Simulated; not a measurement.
## Lattice dynamics of CeAl (Pm-3m)

Wanted: phonon frequencies of CeAl (Pm-3m) and what follows from them.

Program: an electronic-structure code. Level of theory: DFT PBEsol, scalar-relativistic, plane waves, PAW. Results are calculated unless marked as measured.

In doubt: a part-filled 4f shell, where there is one, can sit in one of many states (steps 2, 3, 4, 6, 7), so energies may not be the lowest and differences between runs may mislead; derivatives with an open 4f shell can jump between states (steps 2, 3, 4, 6, 7), which bears on forces and vibrations; warnings of the run leave room for a lower electronic state (step 3), so energies may not be the lowest and differences between runs may mislead.

## Step 1: Starting point

Symmetry: Pm-3m, No. 221, cubic system. The conventional cell has a = 3.673 Å, b = 3.673 Å, c = 3.673 Å, α = 90.00°, β = 90.00°, γ = 90.00°. Ce has 8 Al at 3.18 Å nearest. Al has 8 Ce at 3.18 Å nearest. Farther neighbours are not listed.

As a file:

```cif
data_structure
_symmetry_space_group_name_H-M 'Pm-3m'
_symmetry_Int_Tables_number 221
_cell_length_a 3.6734
_cell_length_b 3.6734
_cell_length_c 3.6734
_cell_angle_alpha 90.000
_cell_angle_beta 90.000
_cell_angle_gamma 90.000
_cell_volume 49.57
loop_
_atom_site_label
_atom_site_type_symbol
_atom_site_symmetry_multiplicity
_atom_site_Wyckoff_symbol
_atom_site_fract_x
_atom_site_fract_y
_atom_site_fract_z
_atom_site_occupancy
Ce1 Ce 1 b 0.50000 0.50000 0.50000 1
Al1 Al 1 a 0.00000 0.00000 0.00000 1
```

## Step 2: A magnetic order at the starting cell, 2 atoms

Phonons depend on the magnetic state, so simple orders are compared first, at the starting cell. This run starts ferromagnetic.

Contents of input.yaml:

```yaml
crystal:
  lattice:
    - [3.673359, 0.0, 0.0]
    - [0.0, 3.673359, 0.0]
    - [0.0, 0.0, 3.673359]
  atoms:
    - { symbol: Ce, position: [0.5, 0.5, 0.5], spin: 1.0 }
    - { symbol: Al, position: [0.0, 0.0, 0.0] }
kpoints:
  mp_grid: { grid: [8, 8, 8] }
hamiltonian:
  xc: pbesol
scf:
  occupations: { method: gaussian, width: 0.05 }
  max_iter: 100
output:
  forces: true
  stress: true
  eigenvalues: true
  populations: true
magnetization:
  spin_polarized: true
```

Started as:

```sh
dft run input.yaml --threads 8 --pin off --max-ram 14336MiB --backend cpu --events-out ev --progress --plain --runs-dir out
```

Numbers of over 12 decimals in the logs are rounded to 6 here.

The program printed:

```text
Ce: projections on atomic orbitals take those of the free atom [Kr 4d10] 4f1 5s2 5p6 5d1 6s2, of charge +0.00 (hamiltonian.pseudopotentials.projection_atoms); the dataset's partial waves leave at most 1.4e-5 of an orbital's norm unspanned inside its sphere
band count auto-derived: 18 (N_el = 15.0; filled up to band 8; 12 by the electrons, moments and atoms)
[...]
k-point 2 ↑: bands = [... 4 lower, 4.9673, 9.5539, 10.1500, 10.9576, 11.1154, 11.1154, 11.2084, 11.2439, ... 6 higher]
  k-point 34 ↓: bands = [... 4 lower, 8.1367, 8.1367, 8.1367, 8.7306, 11.6491, 11.6491, 11.6491, 11.7982, ... 6 higher]
--- Löwdin populations: 2 sites ---
  site symbol       q [e]    m [muB]
     0     Ce     11.9998     0.8119
     1     Al      2.9510     0.0261
  spilling = 0.003279 (of n_electrons = 15.000000)
[key lines of the parts left out:]
SCF converged after 14 iterations
Magnetization: 0.8387 μB (7.9193 up, 7.0807 down)
Free energy (F): -7009.713642 eV
Fermi energy:    10.994419 eV
P = ⅓ Tr σ = -2.3914 GPa (-23.914 kbar)
```

Wall time 1.3 s (8 threads of Intel Xeon Platinum 8488C (Sapphire Rapids), shared host); peak memory 0.48 GiB; 6.6 s of CPU time.

Numbers from this step:

- magnetization: 0.8387 μB
- absolute magnetization: 0.8399 μB
- site moments: 0.6943, 0.03242 μB
- pressure: -2.391 GPa
- volume per atom: 24.78 Å³
- gap on the k-mesh: 0 eV

The cell carries a net spin moment of 0.84 μB and an absolute one of 0.84 μB.

## Step 3: A magnetic order at the starting cell, 4 atoms

Phonons depend on the magnetic state, so simple orders are compared first, at the starting cell. This run starts antiferromagnetic, q = (0.5, 0.5, 0.5).

System of this step: CeAl (Pm-3m). The structure is cubic, space group Pm-3m (No. 221). Conventional cell: a = 3.673 Å, b = 3.673 Å, c = 3.673 Å, α = 90.00°, β = 90.00°, γ = 90.00°. Nearest to Ce lie 8 Al at 3.18 Å. Al has 8 Ce at 3.18 Å nearest. Farther neighbours are not listed.

input.yaml, the sections that differ from step 2:

```yaml
crystal:
  lattice:
    - [3.673359, 3.673359, 0.0]
    - [3.673359, 0.0, 3.673359]
    - [3.673359, 0.0, -3.673359]
  atoms:
    - { symbol: Ce, position: [0.5, 0.25, 0.75], spin: 1.0 }
    - { symbol: Ce, position: [0.5, 0.75, 0.25], spin: -1.0 }
    - { symbol: Al, position: [0.0, 0.0, 0.0] }
    - { symbol: Al, position: [0.0, 0.5, 0.5] }
# kpoints, hamiltonian, scf, output, magnetization: as in step 2
```

The program printed:

```text
[...]
Crystal: 4 atoms, lattice volume = 99.133 Å³
Basis set: ecut = 420 eV, 1917 PW (Γ), exchange–correlation on 72×72×72 points (8 copies of the dense FFT grid, shifted against one another)
Bands: 34, of which v1, the nominal top of the filled ones, is band 15 counted from 1 (14 counted from 0)
Symmetry: 48 space group operations
[...]
k-point 28 ↓: bands = [... 11 lower, 8.6414, 10.4462, 10.4462, 11.0468, 11.1337, 11.2484, 11.2484, 11.2874, ... 15 higher]
--- Löwdin populations: 4 sites ---
  site symbol       q [e]    m [muB]
     0     Ce     11.9918     0.6175
     1     Ce     11.9918    -0.6175
     2     Al      2.9592     0.0000
     3     Al      2.9592     0.0000
  spilling = 0.003265 (of n_electrons = 30.000000)
[key lines of the parts left out:]
SCF converged after 15 iterations
Magnetization: 0.0000 μB (15.0000 up, 15.0000 down)
Free energy (F): -14019.401109 eV
Fermi energy:    11.020112 eV
P = ⅓ Tr σ = -2.1893 GPa (-21.893 kbar)
```

The job ended after 2.6 s (8 threads; peak memory 0.69 GiB; 13 s of CPU time).

The cell carries a net spin moment of 0.00 μB and an absolute one of 1.23 μB, so the moments cancel.

## Step 4: A magnetic order at the starting cell, 4 atoms (run 2)

Phonons depend on the magnetic state, so simple orders are compared first, at the starting cell. This run starts antiferromagnetic, q = (0, 0, 0.5).

input.yaml, the sections that differ from step 3:

```yaml
crystal:
  lattice:
    - [3.673359, 0.0, 0.0]
    - [0.0, 3.673359, 0.0]
    - [0.0, 0.0, 7.346718]
  atoms:
    - { symbol: Ce, position: [0.5, 0.5, 0.25], spin: 1.0 }
    - { symbol: Ce, position: [0.5, 0.5, 0.75], spin: -1.0 }
    - { symbol: Al, position: [0.0, 0.0, 0.0] }
    - { symbol: Al, position: [0.0, 0.0, 0.5] }
kpoints:
  mp_grid: { grid: [8, 8, 4] }
# hamiltonian, scf, output, magnetization: as in step 3
```

The program printed:

```text
[...]
Crystal: 4 atoms, lattice volume = 99.133 Å³
Basis set: ecut = 420 eV, 1921 PW (Γ), exchange–correlation on 50×50×100 points (8 copies of the dense FFT grid, shifted against one another)
Bands: 34, of which v1, the nominal top of the filled ones, is band 15 counted from 1 (14 counted from 0)
Symmetry: 16 space group operations
[...]
k-point 44 ↓: bands = [... 11 lower, 8.9511, 9.0087, 9.0087, 10.4980, 10.8382, 11.1793, 11.2001, 11.2001, ... 15 higher]
--- Löwdin populations: 4 sites ---
  site symbol       q [e]    m [muB]
     0     Ce     11.9969     0.7904
     1     Ce     11.9969    -0.7904
     2     Al      2.9537     0.0000
     3     Al      2.9537     0.0000
  spilling = 0.003296 (of n_electrons = 30.000000)
[key lines of the parts left out:]
SCF converged after 17 iterations
Magnetization: 0.0000 μB (15.0000 up, 15.0000 down)
Free energy (F): -14019.414836 eV
Fermi energy:    11.011822 eV
P = ⅓ Tr σ = -2.2609 GPa (-22.609 kbar)
```

Run time: 3.3 s. Hardware: 8 threads; peak memory 0.74 GiB.

The cell carries a net spin moment of 0.00 μB and an absolute one of 1.63 μB, so the moments cancel.

## Step 5: The orders compared

An antiferromagnetic start is carried into the relaxation if it ends more than 3 meV per atom below the ferromagnetic start.

This step gave:

* start carried on: ferromagnetic

Orders, by row:

```
                        starting order  atoms  energy from the first start (meV/atom)  largest moment (μB)  gap on mesh (eV)  net moment of the cell (μB)  order kept
                         ferromagnetic      2                                       0                 0.69                 0                         0.84         yes
antiferromagnetic, q = (0.5, 0.5, 0.5)      4                                     7.3                 0.57                 0                            0         yes
    antiferromagnetic, q = (0, 0, 0.5)      4                                     3.7                 0.68                 0                            0         yes
```

The start carried on is the ferromagnetic one.

## Step 6: Bringing the structure to rest

Harmonic phonons are second derivatives at a point where the forces vanish, and they are wanted at zero stress, so atoms and cell are relaxed first.

System of this step: CeAl (Pm-3m). The structure is cubic, space group Pm-3m (No. 221). Conventional cell: a = 3.673 Å, b = 3.673 Å, c = 3.673 Å, α = 90.00°, β = 90.00°, γ = 90.00°. Nearest to Ce lie 8 Al at 3.18 Å. Al has 8 Ce at 3.18 Å nearest. Farther neighbours are not listed.

input.yaml, the sections that differ from step 4:

```yaml
crystal:
  lattice:
    - [3.673359, 0.0, 0.0]
    - [0.0, 3.673359, 0.0]
    - [0.0, 0.0, 3.673359]
  atoms:
    - { symbol: Ce, position: [0.5, 0.5, 0.5], spin: 0.69 }
    - { symbol: Al, position: [0.0, 0.0, 0.0] }
kpoints:
  mp_grid: { grid: [12, 12, 12] }
scf:
  occupations: { method: gaussian, width: 0.1 }
relax:
  adjacent_minimum: "off"
  f_tol: 0.005
  max_steps: 80
  cell: { stress_tol: 0.05 }
# hamiltonian, output, magnetization: as in step 4
```

The program printed:

```text
Warning: where an SCF of this run starts from atoms to list the orders of its open shells, Ce (site 0, from 0) starts with 0.97 μB on its 4f shell, in the place of the 0.69 μB that the deck gives it: an open f shell starts with all that it can hold by Hund's first rule. To start from spheres of the given moment, type scf.initial_density.shell_occupations: []
[...]
Crystal: 2 atoms, lattice volume = 49.567 Å³
Basis set: ecut = 420 eV, 949 PW (Γ), exchange–correlation on 50×50×50 points (8 copies of the dense FFT grid, shifted against one another)
Bands: 18, of which v1, the nominal top of the filled ones, is band 8 counted from 1 (7 counted from 0)
Symmetry: 48 space group operations
[...]
k-points: 84 of 1728
[...]
Starting moments: Σ|m| = 0.69 μB on 1 of 2 sites
[...]
SCF iter   1: F=—  HF=-7011.017167 eV  |F-HF|=—  |Δ(HF+E_count)|=         —  Δρ=8.14e-2 (↑8.14e-2 ↓7.10e-2)  dr2=5.97e0  dr2_m=3.95e-1  M=0.287 μB ∫|m|=0.288 μB  β_m=0.30  ethr=3.10e-3  ⟨swp⟩=5.2  Hψ=14875  notcnv=0  defer=1
[...]
SCF iter  15: F=-7009.725655 eV  HF=-7009.725655 eV  |F-HF|=3.73e-11  |Δ(HF+E_count)|=  4.14e-10  Δρ=2.26e-7 (↑2.26e-7 ↓5.48e-8)  dr2=4.33e-11  dr2_m=4.08e-12  M=0.787 μB ∫|m|=0.788 μB  ethr=2.22e-11  ⟨swp⟩=1.6  Hψ=6891  notcnv=0
SCF 1 converged in 15 iterations: F = -7009.725655 eV  dr2 = 4.33e-11
[...]
relax step   1: F+E_penalty+E_count = -7009.72565486 eV  Δ(F+E_penalty+E_count) = +0.000e0 eV  max|allowed force component| = 1.391e-29 eV/Å  Δτ_max = 0.0000 Å  P = -2.309 GPa  Ω = 49.567 Å³  (15 SCF iters, dr2 threshold 1.00e-7 eV, accepted)
Crystal: 2 atoms, lattice volume = 46.995 Å³
Basis set: ecut = 420 eV, 925 PW (Γ), exchange–correlation on 50×50×50 points (8 copies of the dense FFT grid, shifted against one another)
[...]
Starting moments: Σ|m| = 0.69 μB on 1 of 2 sites; this step starts from the density that it was given
[...]
iter 1 solved again at ethr=5.16e-5 eV; its pass at ethr=3.10e-3 eV (dr2=7.74e-3 eV) is discarded
[...]
SCF iter   9: F=-7009.740511 eV  HF=-7009.740511 eV  |F-HF|=9.08e-9  |Δ(HF+E_count)|=   3.21e-8  Δρ=4.04e-6 (↑4.04e-6 ↓5.68e-7)  dr2=9.76e-9  dr2_m=1.43e-9  M=0.748 μB ∫|m|=0.749 μB  ethr=9.52e-11  ⟨swp⟩=2.4  Hψ=9609  notcnv=0
SCF 2 converged in 9 iterations: F = -7009.740511 eV  dr2 = 9.76e-9
relax step   2: F+E_penalty+E_count = -7009.74051100 eV  Δ(F+E_penalty+E_count) = -1.486e-2 eV  max|allowed force component| = 9.943e-31 eV/Å  Δτ_max = 0.0000 Å  P = +0.635 GPa  Ω = 46.995 Å³  energy of the carried Pulay correction = +4.131e-4 eV  (9 SCF iters, dr2 threshold 2.00e-7 eV, accepted)
Crystal: 2 atoms, lattice volume = 47.527 Å³
[...]
SCF iter   9: F=-7009.741406 eV  HF=-7009.741406 eV  |F-HF|=4.59e-9  |Δ(HF+E_count)|=   2.74e-9  Δρ=2.65e-6 (↑2.65e-6 ↓6.52e-7)  dr2=4.98e-9  dr2_m=4.46e-10  M=0.756 μB ∫|m|=0.757 μB  ethr=5.47e-11  ⟨swp⟩=1.1  Hψ=8257  notcnv=0
SCF 3 converged in 9 iterations: F = -7009.741406 eV  dr2 = 4.98e-9
relax step   3: F+E_penalty+E_count = -7009.74140561 eV  Δ(F+E_penalty+E_count) = -8.946e-4 eV  max|allowed force component| = 1.586e-30 eV/Å  Δτ_max = 0.0000 Å  P = -0.037 GPa  Ω = 47.527 Å³  energy of the carried Pulay correction = +3.259e-4 eV  (9 SCF iters, dr2 threshold 2.00e-7 eV, accepted)
[...]
SCF iter  10: F=-7009.741124 eV  HF=-7009.741124 eV  |F-HF|=2.73e-12  |Δ(HF+E_count)|=  9.09e-13  Δρ=1.74e-9 (↑1.74e-9 ↓4.90e-10)  dr2=2.64e-15  dr2_m=2.57e-16  M=0.756 μB ∫|m|=0.757 μB  ethr=1.00e-12  ⟨swp⟩=3.0  Hψ=8865  notcnv=0
SCF 4 converged in 10 iterations: F = -7009.741124 eV  dr2 = 2.64e-15
relax step   4: F+E_penalty+E_count = -7009.74112363 eV  Δ(F+E_penalty+E_count) = +2.820e-4 eV  max|allowed force component| = 3.599e-30 eV/Å  Δτ_max = 0.0000 Å  P = -0.044 GPa  Ω = 47.527 Å³  stress off target by 4.43e-2 GPa  SCF on the basis re-selected at this cell (its energy is not comparable with the rows above)  (10 SCF iters)
basis re-selected at this cell: Δ(F+E_penalty+E_count) = +2.820e-4 eV, ΔP = -0.007 GPa vs the last step (what re-selecting the basis moved, of the pressure what is left beyond the Pulay correction that the steps carried, after the strain that the cell walked since its last selection, with what the two solves' SCF thresholds leave and, on support functions, any second-order correction that the steps lacked; it is no m [...]
SCF converged after 10 iterations
Magnetization: 0.7558 μB (7.8779 up, 7.1221 down)
Absolute magnetization: 0.7574 μB (∫|ρ↑−ρ↓|, with the PAW one-centre terms)
[...]
Per-site moments (μB) at R_I (Å): [(0.625465, 1.294000), (0.024454, 1.294000)]
Free energy (F): -7009.741124 eV
[...]
Internal energy: -7009.707349 eV  (E = F + TS)
E sigma→0 (E₀):  -7009.724236 eV
Entropy (-TS):   -0.033775 eV (-16.887 meV/atom)
Fermi energy:    11.564776 eV
[...]
--- Stress (GPa, compression-positive) ---
       -0.044315      -0.000000       0.000000
       -0.000000      -0.044315       0.000000
        0.000000       0.000000      -0.044315
  P = ⅓ Tr σ = -0.0443 GPa (-0.443 kbar)
--- Band table (eV; the first three rows and the last of 168) ---
  k-point 0 ↑: bands = [... 4 lower, 4.4872, 10.2198, 10.2198, 11.6793, 11.6793, 11.6793, 11.8581, 11.8581, ... 6 higher]
  k-point 1 ↑: bands = [... 4 lower, 4.6106, 10.2670, 10.2849, 11.6366, 11.6830, 11.6830, 11.8515, 11.8619, ... 6 higher]
  k-point 2 ↑: bands = [... 4 lower, 4.9588, 10.3578, 10.4039, 11.5410, 11.6946, 11.6946, 11.8302, 11.8724, ... 6 higher]
  k-point 83 ↓: bands = [... 4 lower, 8.5395, 8.5395, 8.5395, 9.3065, 12.2256, 12.2256, 12.2256, 12.3840, ... 6 higher]
--- Relaxed structure (3 steps of the walk, 3 accepted, 1 SCFs on fresh bases) ---
  F+E_penalty+E_count = -7009.74112363 eV   max|allowed force component| = 3.599e-30 eV/Å   (the final SCF, on the basis selected at the relaxed cell)
  cell:  # Å, volume = 47.5268 Å³
    - [3.622260, 0, 0]
    - [0, 3.622260, 0]
    - [0, 0, 3.622260]
  atoms:
    - { symbol: Ce, position: [0.5, 0.5, 0.5] }
    - { symbol: Al, position: [0, 0, 0] }
--- Löwdin populations: 2 sites ---
  site symbol       q [e]    m [muB]
     0     Ce     12.0522     0.7377
     1     Al      2.8964     0.0175
  spilling = 0.003428 (of n_electrons = 15.000000)
```

The job ended after 6.2 s (8 threads; peak memory 0.58 GiB).

Step by step:

```
step  energy less that of the first step (eV)  largest force component (eV/Å)  pressure (GPa)  volume (Å³)
   1                                   0.0000                          0.0000           -2.31        49.57
   2                                  -0.0149                          0.0000            0.63        47.00
   3                                  -0.0158                          0.0000           -0.04        47.53
  4*                                  -0.0155                          0.0000           -0.04        47.53
```

Relaxation steps marked * repeat the geometry before them on a plane-wave basis chosen anew for their cell, so energy and pressure can jump there.

Forces are held to the 48 operations that the run works with; a distortion that breaks them can't arise in this run.

```
conventional cell, symmetrised  before  after  change
                         a (Å)   3.673  3.622  -1.4 %
                         b (Å)   3.673  3.622  -1.4 %
                         c (Å)   3.673  3.622  -1.4 %
              volume (Å³/atom)   24.78  23.76  -4.1 %
```

Final coordinates:

```cif
data_structure
_symmetry_space_group_name_H-M 'P 1'
_symmetry_Int_Tables_number 1
_cell_length_a 3.6223
_cell_length_b 3.6223
_cell_length_c 3.6223
_cell_angle_alpha 90.000
_cell_angle_beta 90.000
_cell_angle_gamma 90.000
_cell_volume 47.53
loop_
_atom_site_label
_atom_site_type_symbol
_atom_site_fract_x
_atom_site_fract_y
_atom_site_fract_z
_atom_site_occupancy
Ce1 Ce 0.50000 0.50000 0.50000 1
Al2 Al 0.00000 0.00000 0.00000 1
```

This step gave:

| Quantity | Value |
| --- | --- |
| magnetization | 0.7558 μB |
| absolute magnetization | 0.7574 μB |
| site moments | 0.6255, 0.02445 μB |
| pressure | -0.04431 GPa |
| volume per atom | 23.76 Å³ |

In this step the volume went from 24.78 to 23.76 Å³/atom.

## Step 7: Tight relaxation

Phonons need a cell at rest on their own settings, so the relaxation is repeated with tight tolerances on forces and stress on the k mesh and occupations of the first response run.

input.yaml, the sections that differ from step 6:

```yaml
crystal:
  lattice:
    - [3.6222596926, 0.0, 0.0]
    - [0.0, 3.6222596926, 0.0]
    - [0.0, 0.0, 3.6222596926]
  atoms:
    - { symbol: Ce, position: [0.5, 0.5, 0.5], spin: 0.69 }
    - { symbol: Al, position: [0.0, 0.0, 0.0] }
scf:
  occupations: { method: gaussian, width: 0.15 }
relax:
  adjacent_minimum: "off"
  f_tol: 0.001
  max_steps: 60
  cell: { stress_tol: 0.01 }
# kpoints, hamiltonian, output, magnetization: as in step 6
```

The program printed:

```text
[...]
Crystal: 2 atoms, lattice volume = 47.527 Å³
Basis set: ecut = 420 eV, 925 PW (Γ), exchange–correlation on 50×50×50 points (8 copies of the dense FFT grid, shifted against one another)
Bands: 18, of which v1, the nominal top of the filled ones, is band 8 counted from 1 (7 counted from 0)
Symmetry: 48 space group operations
[...]
cell:  # Å, volume = 47.6059 Å³
    - [3.624268, 0.0, 0]
    - [0, 3.624268, 0.0]
    - [0, 0.0, 3.624268]
  atoms:
    - { symbol: Ce, position: [0.5, 0.5, 0.5] }
    - { symbol: Al, position: [0, 0, 0] }
--- Löwdin populations: 2 sites ---
  site symbol       q [e]    m [muB]
     0     Ce     12.0488     0.7356
     1     Al      2.8998     0.0152
  spilling = 0.003429 (of n_electrons = 15.000000)
[key lines of the parts left out:]
SCF converged after 9 iterations
Magnetization: 0.7514 μB (7.8757 up, 7.1243 down)
Free energy (F): -7009.761574 eV
Fermi energy:    11.536701 eV
P = ⅓ Tr σ = 0.0001 GPa (0.001 kbar)
```

It took 5.8 s on 8 threads; peak memory 0.58 GiB.

Little changed from the start: no atom moved by 0.005 Å and no cell edge by 0.1 %.

Numbers from this step:

| Item | Value |
| --- | --- |
| magnetization | 0.7514 μB |
| absolute magnetization | 0.7533 μB |
| site moments | 0.6307, 0.02235 μB |
| pressure | 1.34e-4 GPa |
| volume per atom | 23.80 Å³ |

The forces vanish by symmetry and the pressure is 0.000 GPa, within the tolerances set. The cell now holds 23.80 Å³/atom.

(Continued in part 2 of 3.)

[Logs are printed without paths, hosts, clocks, repeated set-up lines and the standing remarks that a program may print on its own settings, such as how far it seeks lower states.]

[Hosts, paths, dates, database ids (printed as entryN), source tags and the programs' standing remarks are cut or masked in the printed files.]
